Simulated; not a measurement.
**YCr2Si2: parallel and opposed starts**

Wanted: the moments of YCr2Si2 and the energy of each order that was tried.

Calculated with an electronic-structure code; PBEsol; plane-wave spin-polarised DFT, collinear, PAW, self-consistent single point; PAW set soft_1.

### 1. Set-up

Symmetry: I4/mmm, No. 139, tetragonal system. Conventional cell: a = 3.854 Å, b = 3.854 Å, c = 10.706 Å, α = 90.00°, β = 90.00°, γ = 90.00°. Nearest to Y lie 8 Si at 2.99 Å and 8 Cr at 3.30 Å. Nearest to Cr lie 4 Si at 2.40 Å and 4 Cr at 2.73 Å and 4 Y at 3.30 Å. Si has 4 Cr at 2.40 Å and 1 Si at 2.48 Å and 4 Y at 2.99 Å nearest. Farther neighbours are not listed.

As a file:

```cif
data_structure
_symmetry_space_group_name_H-M 'P 1'
_symmetry_Int_Tables_number 1
_cell_length_a 6.0068
_cell_length_b 6.0068
_cell_length_c 6.0068
_cell_angle_alpha 142.577
_cell_angle_beta 142.577
_cell_angle_gamma 53.961
_cell_volume 79.51
loop_
_atom_site_label
_atom_site_type_symbol
_atom_site_fract_x
_atom_site_fract_y
_atom_site_fract_z
_atom_site_occupancy
Y1 Y 0.00000 0.00000 0.00000 1
Cr2 Cr 0.75000 0.25000 0.50000 1
Cr3 Cr 0.25000 0.75000 0.50000 1
Si4 Si 0.61563 0.61563 0.00000 1
Si5 Si 0.38437 0.38437 0.00000 1
```

### 2. Order 1, typed as ferro ++

A self-consistent run from these starting moments shows which magnetic state they lead to.

All moments start parallel, the simplest order.

input.yaml

```yaml
crystal:
  lattice:
    - [-1.927033, 1.927033, 5.353044]
    - [1.927033, -1.927033, 5.353044]
    - [1.927033, 1.927033, -5.353044]
  atoms:
    - { symbol: "Y", position: [0.0, 0.0, 0.0] }
    - { symbol: Cr, position: [0.75, 0.25, 0.5], spin: 2.5 }
    - { symbol: Cr, position: [0.25, 0.75, 0.5], spin: 2.5 }
    - { symbol: Si, position: [0.615627, 0.615627, 0.0] }
    - { symbol: Si, position: [0.384373, 0.384373, 0.0] }
magnetization:
  spin_polarized: true
kpoints:
  mp_grid: { grid: [14, 14, 14] }
hamiltonian:
  xc: pbesol
  pseudopotentials: { kind: paw, paw: { folder: soft_1 }, xc_functional: pbe }
scf:
  occupations: { method: fermi_dirac, width: 0.1 }
  lower_state_search: "off"
checkpoint:
  write: ground.run
  compress: false
  write_wavefunctions: false
  write_every: 100000
```

Run with:

```console
$ dft run input.yaml --threads 4 --pin off --max-ram 8192MiB --backend cpu --events-out ev --progress --plain --runs-dir out
```

Numbers of over 12 decimals in the logs are rounded to 6 here.

The program printed:

```text
basis.fft_grid_basis auto: the FFT boxes are laid along the combinations [[1, 0, 1], [0, 1, 1], [0, 0, 1]] of the cell's own vectors, 3.854, 3.854 and 6.007 Å long. The dense box has 27×27×45 points. Along the cell's own vectors, as sized, it would have 45×45×45, 2.78 times as many. Of the 16 symmetry operations that the crystal satisfies within crystal.symmetry.tolerance (time reversal apart; of a slab, those that k [...]
Engine: dft, aarch64-unknown-linux-gnu
Pseudopotentials: kind: paw
Pseudopotential: Y, paw, valence charge 11, recommended cutoff 420 eV (normal), soft_1/Y.paw
Pseudopotential: Cr, paw, valence charge 14, recommended cutoff 420 eV (normal), soft_1/Cr.paw
Pseudopotential: Si, paw, valence charge 4, recommended cutoff 420 eV (normal), soft_1/Si.paw
Functional definition: PBEsol
  exchange = pbesol_x
  correlation = pbesol_c
Crystal: 5 atoms, lattice volume = 79.513 Å³
Basis set: ecut = 420 eV, 1565 PW (Γ), FFT grids on a1+a3, a2+a3, a3
Bands: 32, of which v1, the nominal top of the filled ones, is band 24 counted from 1 (23 counted from 0)
Symmetry: 16 space group operations
Space group: I4/mmm (ITA 139), of the structure as read, at distance tolerance 4.3e-5 Å
Magnetic group: BNS 139.531 (UNI 1191), of the structure as read, at distance tolerance 4.3e-5 Å
k-points: 244 of 2744
Non-local potential: Y, projectors of the file, l = 0: 3, l = 1: 2, l = 2: 2, l = 3: 1
Non-local potential: Cr, projectors of the file, l = 0: 3, l = 1: 2, l = 2: 3, l = 3: 1
Non-local potential: Si, projectors of the file, l = 0: 2, l = 1: 2, l = 2: 1
PAW form: soft (Blöchl's): semilocal exchange-correlation on the pseudo side does not see the compensation charge
PAW frozen core: Y, regenerated for the run's functional, and the local potential with it (the file was generated under x = pbe(κ = 0.804, μ = 0.219515), c = pbe(β = 0.066725))
PAW frozen core: Cr, regenerated for the run's functional, and the local potential with it (the file was generated under x = pbe(κ = 0.804, μ = 0.219515), c = pbe(β = 0.066725))
PAW frozen core: Si, regenerated for the run's functional, and the local potential with it (the file was generated under x = pbe(κ = 0.804, μ = 0.219515), c = pbe(β = 0.066725))
PAW one-centre angular grid: Y, 590 points (default); XC on 64 Gauss nodes
PAW one-centre angular grid: Cr, 590 points (default); XC on 64 Gauss nodes
PAW one-centre angular grid: Si, 110 points (default); XC on 64 Gauss nodes
Initial density: superposition of atomic densities (chi_scale 0.1, normalization cell, long waves kept (reshape's long-wave potential 0.01 eV rms))
Starting moments: Σ|m| = 5 μB on 2 of 5 sites
Initial wavefunctions: pseudopotential atomic-orbital guess
Functional: x = pbesol(κ = 0.804, μ = 0.123457), c = pbesol(β = 0.046)
SCF iter   1: F=—  HF=-11748.350031 eV  |F-HF|=—  |Δ(HF+E_count)|=         —  Δρ=2.35e-1 (↑2.35e-1 ↓4.82e-2)  dr2=8.37e1  dr2_m=7.69e0  M=1.423 μB ∫|m|=1.771 μB  β_m=0.30  ethr=3.10e-3  ⟨swp⟩=6.2  Hψ=67478  notcnv=0
preconditioner: auto → Kerker (q_TF=auto, 2.499 Å⁻¹)  [metal: Δε(μ)=0.000 eV  Ē_g=6.468 eV  σ=0.100 eV  W_gap=0.00  n_scr=24 (ndim 8)  ℏωp=20.0 eV  f_vac=0.000  D(μ)=3.91/eV (n_scr^D=32)]
spin=Collinear: Kerker preconditioning applied to the charge; magnetization (m = ρ↑ − ρ↓) channel mixes plain (no charge-response kernel on spin).
SCF iter   2: F=—  HF=-11738.841130 eV  |F-HF|=—  |Δ(HF+E_count)|=    9.51e0  Δρ=4.06e-2 (↑2.83e-2 ↓4.06e-2)  dr2=7.94e-1  dr2_m=6.52e-1  M=2.800 μB ∫|m|=3.252 μB  β_m=0.30  ethr=3.10e-3  ⟨swp⟩=4.2  Hψ=45921  notcnv=0  defer=26
SCF iter   3: F=—  HF=-11738.731644 eV  |F-HF|=—  |Δ(HF+E_count)|=   1.09e-1  Δρ=3.38e-2 (↑3.38e-2 ↓2.95e-2)  dr2=5.51e-1  dr2_m=5.97e-1  M=2.514 μB ∫|m|=2.974 μB  β_m=0.30  ethr=1.69e-3  ⟨swp⟩=2.2  Hψ=24658  notcnv=0  defer=57
SCF iter   4: F=—  HF=-11738.745807 eV  |F-HF|=—  |Δ(HF+E_count)|=   1.42e-2  Δρ=2.99e-2 (↑9.70e-3 ↓2.99e-2)  dr2=9.87e-1  dr2_m=2.31e-1  M=2.545 μB ∫|m|=3.059 μB  β_m=1.00  ethr=1.17e-3  ⟨swp⟩=3.3  Hψ=28445  notcnv=0  defer=58
SCF iter   5: F=—  HF=-11738.728959 eV  |F-HF|=—  |Δ(HF+E_count)|=   1.68e-2  Δρ=1.16e-2 (↑1.16e-2 ↓6.62e-3)  dr2=1.95e-2  dr2_m=5.74e-2  M=2.185 μB ∫|m|=2.716 μB  β_m=0.30  ethr=1.17e-3  ⟨swp⟩=2.2  Hψ=23804  notcnv=0  defer=41
SCF iter   6: F=—  HF=-11738.733108 eV  |F-HF|=—  |Δ(HF+E_count)|=   4.15e-3  Δρ=9.58e-3 (↑9.58e-3 ↓7.50e-3)  dr2=4.77e-3  dr2_m=5.27e-2  M=2.099 μB ∫|m|=2.614 μB  β_m=0.30  ethr=4.15e-5  ⟨swp⟩=2.0  Hψ=31200  notcnv=0  defer=41
Mixer restart at iter 6: flushing history
spin-set hold released at iteration 6 (site moments contracting): the magnetisation degrees of freedom join the quasi-Newton model from the next iteration; the mixer history was flushed
SCF iter   7: F=—  HF=-11738.750182 eV  |F-HF|=—  |Δ(HF+E_count)|=   1.71e-2  Δρ=9.07e-3 (↑9.07e-3 ↓8.14e-3)  dr2=1.35e-3  dr2_m=5.35e-2  M=2.007 μB ∫|m|=2.504 μB  β_m=0.34  ethr=1.02e-5  ⟨swp⟩=1.9  Hψ=21484  notcnv=0  defer=41
SCF iter   8: F=—  HF=-11738.797975 eV  |F-HF|=—  |Δ(HF+E_count)|=   4.78e-2  Δρ=1.06e-2 (↑1.06e-2 ↓5.08e-3)  dr2=3.40e-2  dr2_m=4.40e-2  M=1.675 μB ∫|m|=2.085 μB  β_m=0.47  ethr=2.88e-6  ⟨swp⟩=2.8  Hψ=30368  notcnv=0  defer=41
SCF iter   9: F=—  HF=-11738.825486 eV  |F-HF|=—  |Δ(HF+E_count)|=   2.75e-2  Δρ=6.04e-3 (↑1.00e-3 ↓6.04e-3)  dr2=3.49e-2  dr2_m=7.35e-3  M=1.357 μB ∫|m|=1.649 μB  β_m=0.62  ethr=2.88e-6  ⟨swp⟩=2.8  Hψ=35036  notcnv=0  defer=41
SCF iter  10: F=—  HF=-11738.826197 eV  |F-HF|=—  |Δ(HF+E_count)|=   7.12e-4  Δρ=1.44e-3 (↑8.41e-4 ↓1.44e-3)  dr2=6.95e-4  dr2_m=8.43e-4  M=1.235 μB ∫|m|=1.467 μB  β_m=0.81  ethr=2.88e-6  ⟨swp⟩=2.2  Hψ=30476  notcnv=0
SCF iter  11: F=—  HF=-11738.826906 eV  |F-HF|=—  |Δ(HF+E_count)|=   7.09e-4  Δρ=5.36e-4 (↑5.36e-4 ↓3.23e-4)  dr2=1.20e-4  dr2_m=1.27e-4  M=1.192 μB ∫|m|=1.399 μB  β_m=0.90  ethr=1.48e-6  ⟨swp⟩=2.1  Hψ=21814  notcnv=0  defer=1
SCF iter  12: F=—  HF=-11738.827029 eV  |F-HF|=—  |Δ(HF+E_count)|=   1.24e-4  Δρ=1.33e-4 (↑1.33e-4 ↓5.85e-5)  dr2=3.77e-5  dr2_m=1.91e-6  M=1.164 μB ∫|m|=1.356 μB  β_m=0.84  ethr=2.54e-7  ⟨swp⟩=2.0  Hψ=26498  notcnv=0  defer=1
SCF iter  13: F=—  HF=-11738.827027 eV  |F-HF|=—  |Δ(HF+E_count)|=   2.58e-6  Δρ=1.61e-5 (↑1.61e-5 ↓1.32e-5)  dr2=3.08e-7  dr2_m=9.15e-8  M=1.163 μB ∫|m|=1.353 μB  β_m=0.86  ethr=8.02e-8  ⟨swp⟩=1.5  Hψ=16962  notcnv=0
SCF iter  14: F=—  HF=-11738.827027 eV  |F-HF|=—  |Δ(HF+E_count)|=   7.59e-8  Δρ=1.44e-5 (↑1.44e-5 ↓3.66e-6)  dr2=2.84e-7  dr2_m=3.14e-8  M=1.162 μB ∫|m|=1.352 μB  β_m=0.91  ethr=2.13e-10  ⟨swp⟩=3.0  Hψ=32512  notcnv=0
iter 15 did not close the SCF: its close was put off for a magnetic moment that had not settled (scf_convergence_deferred on its scf_iter line)
SCF iter  15: F=-11738.827027 eV  HF=-11738.827027 eV  |F-HF|=1.43e-8  |Δ(HF+E_count)|=   4.87e-9  Δρ=5.38e-6 (↑5.38e-6 ↓1.42e-6)  dr2=1.81e-8  dr2_m=7.34e-9  M=1.163 μB ∫|m|=1.353 μB  β_m=0.94  ethr=2.13e-10  ⟨swp⟩=1.0  Hψ=35090  notcnv=0
SCF iter  16: F=-11738.827027 eV  HF=-11738.827027 eV  |F-HF|=1.09e-11  |Δ(HF+E_count)|=   3.79e-9  Δρ=1.17e-6 (↑1.17e-6 ↓7.54e-7)  dr2=3.62e-10  dr2_m=5.94e-10  M=1.163 μB ∫|m|=1.353 μB  ethr=3.85e-11  ⟨swp⟩=1.0  Hψ=41680  notcnv=0
SCF 1 converged in 16 iterations: F = -11738.827027 eV  dr2 = 3.62e-10
  greatest PAW one-centre occupation: 1.000 electrons in one spin orbital (limit 2), on the Cr atom at site 2 (counted from 0), in its partial waves of l = 0
SCF converged after 16 iterations
Magnetization: 1.1628 μB (24.0814 up, 22.9186 down)
Absolute magnetization: 1.3532 μB (∫|ρ↑−ρ↓|, with the PAW one-centre terms)
Spin contamination: 0.0334 ħ² per cell (⟨S²⟩ above its minimum at these occupations)
Per-site moments (μB) at R_I (Å): [(-0.019723, 1.234701), (0.558123, 0.991979), (0.558123, 0.991979), (-0.012951, 0.991979), (-0.012951, 0.991979)]
Free energy (F): -11738.827027 eV
Harris-Foulkes:  -11738.827027 eV  (|F-HF|=1.09e-11)
Internal energy: -11738.675378 eV  (E = F + TS)
E sigma→0 (E₀):  -11738.751202 eV
Entropy (-TS):   -0.151649 eV (-30.330 meV/atom)
Fermi energy:    12.895817 eV
--- Per-component energies (eV) ---
  E_band       = -477.426639
  E_kinetic    = 1007.307929
  E_local      = -4148.769432  (includes V_loc(G=0)·N_el)
  E_nonlocal   = 162.249723
  E_hartree    = 1841.399910
  E_xc         = -522.554442
  E_vxc        = -598.958794  (∫ρ·V_xc dr)
  E_paw        = -6141.228129  (= ΣΔE_a)
  E_vpaw       = -582.056931  (= ΣTr[D̂ρ^β])
  E_aug_tail   = 0.001924  (compensation charges beyond the density's cutoff)
  E_ewald      = -3937.614754
  E_core_change = 0.531894  (= ΣΔE_core)
  E_smearing   = -0.151649  (= −TS)
  E_closure    = -0.000000  (closes the sum)
  Σ components = -11738.827027   (vs F -11738.827027, Δ=0.00e0)
```

It took 25 s on 4 threads of Arm Neoverse V2, shared host; peak memory 0.98 GiB.

Reading the cycles: dr2 is the Hartree energy of the density residual (eV), the measure of convergence; HF is the Harris–Foulkes estimate of the energy, which meets the free energy F at convergence.

Site moment by atom:

| atom | site moment (μB) |
| --- | --- |
| Y1 | -0.020 |
| Cr2 | 0.558 |
| Cr3 | 0.558 |
| Si4 | -0.013 |
| Si5 | -0.013 |

The run ends ferromagnetic, with moments up to 0.558 μB.

### 3. Run 2 (antiferro +−)

Now an order with opposed moments, at the same cutoff and smearing.

Edit input.yaml of step 2 so:

```diff
@@ -8,3 +8,3 @@
     - { symbol: Cr, position: [0.75, 0.25, 0.5], spin: 2.5 }
-    - { symbol: Cr, position: [0.25, 0.75, 0.5], spin: 2.5 }
+    - { symbol: Cr, position: [0.25, 0.75, 0.5], spin: -2.5 }
     - { symbol: Si, position: [0.615627, 0.615627, 0.0] }
```

The program printed:

```text
[...]
Crystal: 5 atoms, lattice volume = 79.513 Å³
Basis set: ecut = 420 eV, 1565 PW (Γ), FFT grids on a1+a3, a2+a3, a3
Bands: 32, of which v1, the nominal top of the filled ones, is band 24 counted from 1 (23 counted from 0)
Symmetry: 8 space group operations
[...]
k-points: 244 of 2744 (time reversal used)
[...]
Starting moments: Σ|m| = 5 μB on 2 of 5 sites
Starting magnetic order: antiferromagnet; an inversion exchanges its spin sublattices: spin-degenerate at every k-point
[...]
SCF iter   1: F=—  HF=-11748.678625 eV  |F-HF|=—  |Δ(HF+E_count)|=         —  Δρ=1.61e-1 (↑1.61e-1 ↓1.61e-1)  dr2=7.93e1  dr2_m=6.21e0  M=0.000 μB ∫|m|=2.214 μB  β_m=0.30  ethr=3.10e-3  ⟨swp⟩=6.2  Hψ=69487  notcnv=0
[...]
SCF iter  15: F=-11739.028280 eV  HF=-11739.028280 eV  |F-HF|=2.31e-8  |Δ(HF+E_count)|=   3.28e-8  Δρ=2.59e-6 (↑2.48e-6 ↓2.59e-6)  dr2=2.46e-8  dr2_m=1.81e-10  M=-0.000 μB ∫|m|=4.099 μB  ethr=4.40e-11  ⟨swp⟩=1.0  Hψ=45733  notcnv=0
SCF 1 converged in 15 iterations: F = -11739.028280 eV  dr2 = 2.46e-8
[...]
SCF converged after 15 iterations
Magnetization: -0.0000 μB (23.5000 up, 23.5000 down)
Absolute magnetization: 4.0996 μB (∫|ρ↑−ρ↓|, with the PAW one-centre terms)
[...]
Per-site moments (μB) at R_I (Å): [(-4.553899055118371e-8, 1.234701), (1.678745, 0.991979), (-1.678749, 0.991979), (1.1417848785557576e-7, 0.991979), (1.1417848768617271e-7, 0.991979)]
Free energy (F): -11739.028280 eV
[...]
Internal energy: -11738.954039 eV  (E = F + TS)
E sigma→0 (E₀):  -11738.991160 eV
Entropy (-TS):   -0.074241 eV (-14.848 meV/atom)
Fermi energy:    12.890619 eV
[...]
```

It took 40 s on 4 threads; peak memory 1.1 GiB.

Site moment by atom:

| atom | site moment (μB) |
| --- | --- |
| Y1 | 0.00 |
| Cr2 | 1.68 |
| Cr3 | -1.68 |
| Si4 | 0.00 |
| Si5 | 0.00 |

The run ends antiferromagnetic, with moments up to 1.68 μB, 40.3 meV an atom below the first run in free energy.

### 4. Run 3 (antiferro q=(1/2,1/2,1/2) +−−+)

Wavevectors q are in fractions of the reciprocal vectors of the first cell as typed.

The cell is doubled to 10 atoms to hold this order.

input.yaml, the sections that differ from step 3:

```yaml
crystal:
  lattice:
    - [-3.854066, 3.854066, 10.706088]
    - [0.0, 0.0, 10.706088]
    - [0.0, 3.854066, 0.0]
  atoms:
    - { symbol: "Y", position: [0.0, 0.0, 0.0] }
    - { symbol: "Y", position: [0.5, 0.0, 0.0] }
    - { symbol: Cr, position: [0.0, 0.25, 0.5], spin: 2.5 }
    - { symbol: Cr, position: [0.5, 0.25, 0.5], spin: -2.5 }
    - { symbol: Cr, position: [0.5, 0.75, 0.5], spin: -2.5 }
    - { symbol: Cr, position: [0.0, 0.75, 0.5], spin: 2.5 }
    - { symbol: Si, position: [0.0, 0.615627, 0.0] }
    - { symbol: Si, position: [0.5, 0.615627, 0.0] }
    - { symbol: Si, position: [0.0, 0.384373, 0.0] }
    - { symbol: Si, position: [0.5, 0.384373, 0.0] }
kpoints:
  mp_grid: { grid: [7, 14, 14] }
# magnetization, hamiltonian, scf, checkpoint: as in step 3
```

The program printed:

```text
[...]
Crystal: 10 atoms, lattice volume = 159.026 Å³
Basis set: ecut = 420 eV, 3099 PW (Γ), FFT grids on a1−a2−a3, a2, a3
Bands: 63, of which v1, the nominal top of the filled ones, is band 47 counted from 1 (46 counted from 0)
Symmetry: 16 space group operations
[...]
k-points: 144 of 1372
[...]
Starting moments: Σ|m| = 10 μB on 4 of 10 sites
[...]
Free energy (F): -23477.808083 eV
[...]
Internal energy: -23477.548036 eV  (E = F + TS)
E sigma→0 (E₀):  -23477.678060 eV
Entropy (-TS):   -0.260047 eV (-26.005 meV/atom)
Fermi energy:    12.899213 eV
[...]
[key lines of the parts left out:]
SCF converged after 18 iterations
Magnetization: -0.0000 μB (47.0000 up, 47.0000 down)
```

The job ended after 85 s (4 threads; peak memory 1.9 GiB; 5.5 min of CPU time).

Site moment by atom:

| atom | site moment (μB) |
| --- | --- |
| Y1 | 0.00 |
| Y2 | 0.00 |
| Cr3 | 1.21 |
| Cr4 | -1.21 |
| Cr5 | -1.21 |
| Cr6 | 1.21 |
| Si7 | 0.00 |
| Si8 | 0.00 |
| Si9 | 0.00 |
| Si10 | 0.00 |

The run ends antiferromagnetic, with moments up to 1.21 μB, 15.4 meV an atom below the first run in free energy.

(Continued in part 2 of 2.)

[Logs and program files are shortened in this print: banners, set-up blocks, solver, clock and traceback lines can be left out without a mark of their own.]

[Logs are printed without paths, hosts, clocks, repeated set-up lines and the standing remarks that a program may print on its own settings, such as how far it seeks lower states.]

[Hosts, paths, dates, database ids (printed as entryN), source tags and the programs' standing remarks are cut or masked in the printed files.]

[Where a cell is said to come from a database of computed structures, the database is the Materials Project.]
